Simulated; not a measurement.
## What AlPt (Pm-3m) distorts into

Aim: this structure of AlPt (Pm-3m) is to be tested for unstable modes, and one is followed downhill.

Calculated with an electronic-structure code; DFT LDA, scalar-relativistic, plane waves, PAW.

Report form: the programs' logs are mostly left out.

## (1) The starting structure

Symmetry: Pm-3m, No. 221, cubic system. Conventional cell: a = 3.039 Å, b = 3.039 Å, c = 3.039 Å, α = 90.00°, β = 90.00°, γ = 90.00°. Nearest to Al lie 8 Pt at 2.63 Å. Nearest to Pt lie 8 Al at 2.63 Å. Farther neighbours are not listed.

## (2) Phonons on a q mesh

The cell comes from relaxations at this level that are not shown. Stability and thermal properties need the whole zone. Linear response on a 4×4×4 q mesh gives force constants as far as a supercell of that size would.

Input file input.yaml:

```yaml
crystal:
  lattice:
    - [3.038675417, 0.0, 0.0]
    - [0.0, 3.038675417, 0.0]
    - [0.0, 0.0, 3.038675417]
  atoms:
    - { symbol: Al, position: [0.0, 0.0, 0.0] }
    - { symbol: Pt, position: [0.5, 0.5, 0.5] }
kpoints:
  mp_grid: { grid: [16, 16, 16] }
hamiltonian:
  xc: lda
scf:
  occupations: { method: methfessel_paxton, width: 0.2 }
output:
  eigenvalues: true
phonons:
  method: dfpt
  qmesh: [4, 4, 4]
  temperatures: { t_max: 1000, t_step: 50 }
  qpath:
    path:
      - [[0.0, 0.0, 0.0], [0.0, 0.5, 0.0], [0.5, 0.5, 0.0], [0.0, 0.0, 0.0], [0.5, 0.5, 0.5], [0.0, 0.5, 0.0]]
      - [[0.5, 0.5, 0.5], [0.5, 0.5, 0.0]]
    npoints: 10
```

Started as:

```bash
$ dft run input.yaml --threads 4 --pin off --max-ram 7168MiB --backend cpu --events-out ev --progress --plain --runs-dir out
```

The job ended after 10 min (4 threads of Arm Neoverse N1, shared host; peak memory 2.4 GiB).

Numbers from this step:

- volume per atom: 14.03 Å³
- gap on the k-mesh: 0 eV
- sum-rule residual before enforcement: 4.53e-5 eV/Å²
- lowest frequency on the path: -31.83 cm⁻¹
- point group: m-3m
- highest frequency on the path or at a solved wavevector: 358.2 cm⁻¹
- highest optical mode at the zone centre (no LO-TO term): 225.8 cm⁻¹
- lowest optical zone-centre mode: 225.8 cm⁻¹
- lowest mode on the q mesh (acoustic modes at Γ apart): -28.58 cm⁻¹

Frequencies (cm⁻¹) solved at each irreducible wavevector; negative means imaginary. Frequencies by wavevector, by row:

```
q in reciprocal lattice units  star  mode 1  mode 2  mode 3  mode 4  mode 5  mode 6
                        0 0 0     1       0       0       0   225.8   225.8   225.8
                     0 0 0.25     6    52.5    52.5    78.7     236     236   299.9
                     0 0 -0.5     3    51.4    51.4   119.8   249.5   249.5   358.2
                  0 0.25 0.25    12   -28.6    59.6    75.2   233.8   262.2   309.6
                  0 0.25 -0.5    12    31.6    52.4    93.2   233.9   270.9     324
                  0 -0.5 -0.5     3    41.6    61.2    61.2   218.6     289     289
               0.25 0.25 0.25     8      18      18    68.3   267.8   267.8   290.3
               0.25 0.25 -0.5    12     5.3    18.7    80.9   257.8   275.4   308.9
               0.25 -0.5 -0.5     6    35.1    71.2    71.2   263.4   295.6   295.6
               -0.5 -0.5 -0.5     1      77      77      77   301.8   301.8   301.8
```

Interpolated from a 4×4×4 q mesh. Phonon branches along the path, in cm⁻¹:

```
    point  branch 1  branch 2  branch 3  branch 4  branch 5  branch 6
        Γ         0         0         0       226       226       226
  halfway        52        52        79       236       236       300
        X        51        51       120       250       250       358
  halfway        32        52        93       234       271       324
        M        42        61        61       219       289       289
  halfway       -29        60        75       234       262       310
        Γ         0         0         0       226       226       226
  halfway        18        18        68       268       268       290
        R        77        77        77       302       302       302
  halfway         5        19        81       258       275       309
        X        51        51       120       250       250       358
jump to R        77        77        77       302       302       302
  halfway        35        71        71       263       296       296
        M        42        61        61       219       289       289
```

Symmetry leaves 10 wavevectors to solve. The lowest mode among them, the acoustic zeros apart, lies at q = (0, 0.25, 0.25) and is imaginary, 28.6i cm⁻¹, so the energy falls along it. Between them the interpolated path dips to 32i cm⁻¹.

## (3) The mode frozen in, largest atomic shift 0 Å

The mode followed lies at q = (0, 0.25, 0.25) with frequency 28.6i cm⁻¹, the softest among the wavevectors solved. At small amplitude the distorted cell has space group no. 51 by a symmetry search on the positions. The undistorted cell that holds it gives the zero of energy on the same k mesh.

System of this step: AlPt. Symmetry: Pm-3m, No. 221, cubic system. The conventional cell has a = 3.039 Å, b = 3.039 Å, c = 3.039 Å, α = 90.00°, β = 90.00°, γ = 90.00°. Al has 8 Pt at 2.63 Å nearest. Nearest to Pt lie 8 Al at 2.63 Å. Farther neighbours are not listed.

Input file input.yaml:

```yaml
crystal:
  lattice:
    - [3.038675417, 0.0, 0.0]
    - [0.0, 3.038675417, -3.038675417]
    - [0.0, 6.077350834, 6.077350834]
  atoms:
    - { symbol: Al, position: [0.0, 0.5, 0.25] }
    - { symbol: Al, position: [0.0, 0.0, 0.5] }
    - { symbol: Al, position: [0.0, 0.5, 0.75] }
    - { symbol: Al, position: [0.0, 0.0, 0.0] }
    - { symbol: Pt, position: [0.5, 0.0, 0.25] }
    - { symbol: Pt, position: [0.5, 0.5, 0.5] }
    - { symbol: Pt, position: [0.5, 0.0, 0.75] }
    - { symbol: Pt, position: [0.5, 0.5, 0.0] }
kpoints:
  mp_grid: { grid: [12, 8, 4] }
hamiltonian:
  xc: lda
scf:
  occupations: { method: methfessel_paxton, width: 0.2 }
output:
  forces: true
  stress: true
  eigenvalues: true
```

It took 11 s on 4 threads; peak memory 0.81 GiB.

This step gave:

| Item | Value |
| --- | --- |
| pressure | -0.06813 GPa |
| energy from the undistorted cell | 0 meV/atom |

The run ends at a pressure of -0.07 GPa.

## (4) The mode frozen in, largest atomic shift 0.14 Å

The atoms are moved along the unstable eigenvector, the largest shift by 0.14 Å, with the cell fixed.

input.yaml, the sections that differ from step 3:

```yaml
crystal:
  lattice:
    - [3.038675417, 0.0, 0.0]
    - [0.0, 3.038675417, -3.038675417]
    - [0.0, 6.077350834, 6.077350834]
  atoms:
    - { symbol: Al, position: [0.0, 0.5, 0.25] }
    - { symbol: Al, position: [0.0, -0.0270180727, 0.5] }
    - { symbol: Al, position: [0.0, 0.5, 0.75] }
    - { symbol: Al, position: [0.0, 0.0270180727, 0.0] }
    - { symbol: Pt, position: [0.5, 0.0, 0.25] }
    - { symbol: Pt, position: [0.5, 0.467421677, 0.5] }
    - { symbol: Pt, position: [0.5, 0.0, 0.75] }
    - { symbol: Pt, position: [0.5, 0.532578323, 0.0] }
# kpoints, hamiltonian, scf, output: as in step 3
```

Run time: 13 s. Hardware: 4 threads; peak memory 0.83 GiB.

This step gave:

```
pressure                         : -0.03957 GPa
energy from the undistorted cell : -0.425 meV/atom
```

The energy, extrapolated to zero smearing, is -0.42 meV/atom against the undistorted cell.

The run ends at a pressure of -0.04 GPa, with forces up to 0.011 eV/Å.

## (5) Energy along the mode, all amplitudes (two of the runs are shown above)

An imaginary frequency means negative curvature, so the energy should fall and then rise again as anharmonic terms take over.

This step gave:

```
depth at the lowest point sampled  : 0.425 meV/atom
largest atomic shift at that point : 0.14 Å
```

The energy from the parent by largest atomic shift:

```
largest atomic shift (Å)  energy from the parent (meV/atom)
                   0.000                                  0
                   0.040                             -0.073
                   0.080                              -0.24
                   0.140                             -0.425
                   0.220                              0.221
                   0.320                               5.41
```

Displacement at unit largest shift by atom:

```
atom  x (Å)   y (Å)   z (Å)   size
 Al1  0.000   0.000   0.000  0.000
 Al2  0.000  -0.586   0.586  0.829
 Al3  0.000   0.000   0.000  0.000
 Al4  0.000   0.586  -0.586  0.829
 Pt5  0.000   0.000   0.000  0.000
 Pt6  0.000  -0.707   0.707  1.000
 Pt7  0.000   0.000   0.000  0.000
 Pt8  0.000   0.707  -0.707  1.000
```

The lowest of the steps tried is at 0.14 Å, 0.425 meV/atom below the parent; the bottom of the well need not coincide with a step.

## (6) Relaxation from the frozen mode

Starting from the lowest point found, all atoms and the cell are let go, so that strain and other modes of the same symmetry can join in.

input.yaml: that of step 4 with these lines changed.

```diff
@@ -24 +24,6 @@
   eigenvalues: true
+relax:
+  adjacent_minimum: "off"
+  f_tol: 0.002
+  max_steps: 120
+  cell: { stress_tol: 0.03 }
```

Wall time 5.1 min (4 threads); peak memory 0.88 GiB.

The steps of the relaxation:

```
step  energy less that of the first step (eV)  largest force component (eV/Å)  pressure (GPa)  volume (Å³)
   1                                   0.0000                          0.0075           -0.04       112.23
   2                                  -0.0026                          0.0066            0.02       112.19
   3                                  -0.0052                          0.0095            0.00       112.19
   4                                  -0.0094                          0.0187            0.28       112.03
   5                                  -0.0093                          0.0642           -0.40       112.31
   6                                  -0.0120                          0.0129           -0.42       112.36
   7                                  -0.0139                          0.0080            0.07       112.07
   8                                  -0.0147                          0.0228            0.07       112.04
   9                                  -0.0206                          0.0376            0.05       111.98
  10                                   0.0724                          0.0744            1.50       111.59
  11                                  -0.0264                          0.0101           -0.13       112.05
  12                                  -0.0356                          0.0050           -0.20       112.05
  13                                   0.0576                          0.0748            1.72       111.57
  14                                  -0.0482                          0.0121            0.07       111.91
  15                                  -0.0476                          0.0211           -0.67       112.27
  16                                  -0.0491                          0.0017            0.03       111.91
  17                                  -0.0491                          0.0009            0.00       111.93
  18                                  -0.0491                          0.0002            0.00       111.93
 19*                                  -0.0517                          0.0006            0.05       111.93
  20                                  -0.0517                          0.0004           -0.02       111.96
  21                                  -0.0517                          0.0000            0.00       111.95
 22*                                  -0.0517                          0.0000            0.00       111.95
```

Relaxation steps marked * repeat the geometry before them on a plane-wave basis chosen anew for their cell, so energy and pressure can jump there. Relaxation steps 10, 13, 15 were tried and not accepted.

Forces are held to the 8 operations that the run works with; a distortion that breaks them can't arise in this run.

```
     cell as run  before  after  change
           a (Å)   3.039  2.776  -8.6 %
           b (Å)   4.297  4.535  +5.5 %
           c (Å)   8.595  8.892  +3.5 %
volume (Å³/atom)   14.03  13.99  -0.2 %
```

The atoms that moved most (Å, as changes of fractional coordinates times the final cell):

```
atom     dx      dy      dz  length
 Al2  0.000  -0.156   0.156   0.221
 Al4  0.000   0.156  -0.156   0.221
 Pt8  0.000   0.142  -0.142   0.202
 Pt6  0.000  -0.142   0.142   0.202
```

Numbers from this step:

| Item | Value |
| --- | --- |
| pressure | 1.81e-5 GPa |
| volume per atom | 13.99 Å³ |

The distorted start has space group Pmma; the relaxation ends in Pmma.

## (7) The new phase in its own primitive cell

The relaxed structure is symmetrised, reduced to its primitive cell and relaxed tightly, as its phonons need.

Input file input.yaml:

```yaml
crystal:
  lattice:
    - [8.89215009, 0.0, 0.0]
    - [0.0, 2.7759353512, 0.0]
    - [0.0, 0.0, 4.5354223964]
  atoms:
    - { symbol: Al, position: [0.0, 0.0, 0.5] }
    - { symbol: Al, position: [0.25, 0.0, 0.9243405165] }
    - { symbol: Al, position: [0.5, 0.0, 0.5] }
    - { symbol: Al, position: [0.75, 0.0, 0.0756594835] }
    - { symbol: Pt, position: [0.0, 0.5, 0.0] }
    - { symbol: Pt, position: [0.25, 0.5, 0.4229895797] }
    - { symbol: Pt, position: [0.5, 0.5, 0.0] }
    - { symbol: Pt, position: [0.75, 0.5, 0.5770104203] }
kpoints:
  mp_grid: { grid: [4, 12, 8] }
hamiltonian:
  xc: lda
scf:
  occupations: { method: methfessel_paxton, width: 0.2 }
output:
  forces: true
  stress: true
  eigenvalues: true
relax:
  adjacent_minimum: "off"
  f_tol: 0.001
  max_steps: 60
  cell: { stress_tol: 0.01 }
```

It took 31 s on 4 threads; peak memory 0.84 GiB.

Little changed from the start: no atom moved by 0.005 Å and no cell edge by 0.1 %.

This step gave:

```
pressure : 2.04e-5 GPa
```

The largest force component left is 0.062 meV/Å and the pressure is 0.000 GPa, within the tolerances set. The cell now holds 13.99 Å³/atom.

## (8) Modes of the new phase, k-mesh 4×12×8

A relaxed structure may still be a saddle point, so its zone-centre modes are computed. No field response is asked, since the mesh shows no gap.

input.yaml: that of step 7 with these lines changed.

```diff
@@ -21,9 +21,4 @@
 output:
-  forces: true
-  stress: true
   eigenvalues: true
-relax:
-  adjacent_minimum: "off"
-  f_tol: 0.001
-  max_steps: 60
-  cell: { stress_tol: 0.01 }
+phonons:
+  method: dfpt
```

The job ended after 7.5 min (4 threads; peak memory 2.3 GiB).

Numbers from this step:

| Item | Value |
| --- | --- |
| sum-rule residual before enforcement | 7.99e-5 eV/Å² |
| point group | mmm |
| highest optical mode at the zone centre (no LO-TO term) | 319.0 cm⁻¹ |
| lowest optical zone-centre mode | 26.13 cm⁻¹ |

Patterns of degenerate modes are one choice out of their space. Modes at Γ, with each element's share of the kinetic energy:

```
mode  frequency (cm⁻¹)  symmetry  Al %  Pt %
   1               0.0  acoustic    12    88
   2               0.0  acoustic    12    88
   3               0.0  acoustic    12    88
   4              26.1       B3u     8    92
   5              49.4        Ag    10    90
   6              54.2       B1u     7    93
   7              58.5       B3g     2    98
   8              59.2        Au     2    98
   9              63.3       B2u     0   100
  10              80.2       B3u    14    86
  11              85.3       B2g     0   100
  12             101.5       B1u     5    95
  13             190.1       B2u   100     0
  14             198.3       B2u    88    12
  15             200.6        Au    98     2
  16             204.6       B3g    98     2
  17             217.3       B1u    88    12
  18             219.1       B3u    87    13
  19             256.8        Ag    90    10
  20             264.0       B3u    87    13
  21             279.6       B1u    90    10
  22             297.2       B3u    91     9
  23             316.3       B2g   100     0
  24             319.0       B1u    99     1
```

Displacements in mode 4 (26.1 cm⁻¹), the largest set to 1:
```
Al1 -0.33  0.00 -0.77
Al2  0.38  0.00  0.00
Al3 -0.33  0.00  0.77
Al4  0.38  0.00  0.00
Pt5  0.42  0.00 -1.00
Pt6 -0.42  0.00  0.00
Pt7  0.42  0.00  1.00
Pt8 -0.42  0.00  0.00
```

Displacements in mode 7 (58.5 cm⁻¹), the largest set to 1:
```
Al1  0.00  0.00  0.00
Al2  0.00  0.37  0.00
Al3  0.00  0.00  0.00
Al4  0.00 -0.37  0.00
Pt5  0.00  0.00  0.00
Pt6  0.00  1.00  0.00
Pt7  0.00  0.00  0.00
Pt8  0.00 -1.00  0.00
```

Before it was imposed, the acoustic sum rule was missed by 8.0e-5 eV/Å². Small misses are needed for a sound result but don't prove that mesh and cutoff are converged. The lowest optical mode is real, 26.1 cm⁻¹.

## (9) The phases reached

The phases reached along the modes that were followed are set side by side.

Energies are those of the first relaxation, on the mesh of the frozen mode; space group, volume and gap are those of the last relaxation. Phases, by row:

```
               mode frozen in  space group  energy from parent (meV/atom)  volume (Å³/atom)  gap on mesh (eV)  lowest zone-centre optical mode (cm⁻¹)  largest shift (Å)
                       parent        Pm-3m                              0             14.03                 0                                       –                  –
q = (0, 0.25, 0.25), 29i cm⁻¹         Pmma                          -7.09             13.99                 0                                    26.1              0.349
```

## (10) What came out

| Property | Result |
| --- | --- |
| unstable mode of the parent | q = (0, 0.25, 0.25), 29i cm⁻¹ |
| depth at the lowest point sampled | 0.425 meV/atom |
| largest atomic shift at that point | 0.14 Å |
| space group reached (within 0.01 Å) | Pmma |
| energy gained over the parent (first relaxation, on the mesh of the frozen mode) | 7.09 meV/atom |
| volume per atom, phase reached | 14.0 Å³ |
| lowest optical zone-centre mode, phase reached | 26.1 cm⁻¹ |
| highest optical mode at the zone centre (no LO-TO term), phase reached | 319 cm⁻¹ |

In words: Along this mode the structure falls into Pmma, 7.09 meV/atom below the parent. At the parent's cell the well is 0.425 meV/atom deep on the steps tried, with its lowest point at a shift of 0.14 Å. Relaxing atoms and cell changes the gain by +6.67 meV/atom against the lowest step (energies at zero smearing). Most of the total comes from this relaxation. The new phase has no imaginary mode at the zone centre of its cell; other wavevectors were not checked. How so shallow a well moves with the k mesh was not tested. Each path keeps the symmetry of its pattern, so a lower phase may lie along a pattern not tried. With no gap, or one that is small against the smearing, the frequencies hang on the k mesh and the smearing, most of all near Kohn anomalies. The phonon runs are without spin polarisation, although the cell has an odd electron count. Spin-orbit coupling is left out, which can matter for the heavy elements here.

[Logs are printed without paths, hosts, clocks, repeated set-up lines and the standing remarks that a program may print on its own settings, such as how far it seeks lower states.]

[Hosts, paths, dates, database ids (printed as entryN), source tags and the programs' standing remarks are cut or masked in the printed files.]
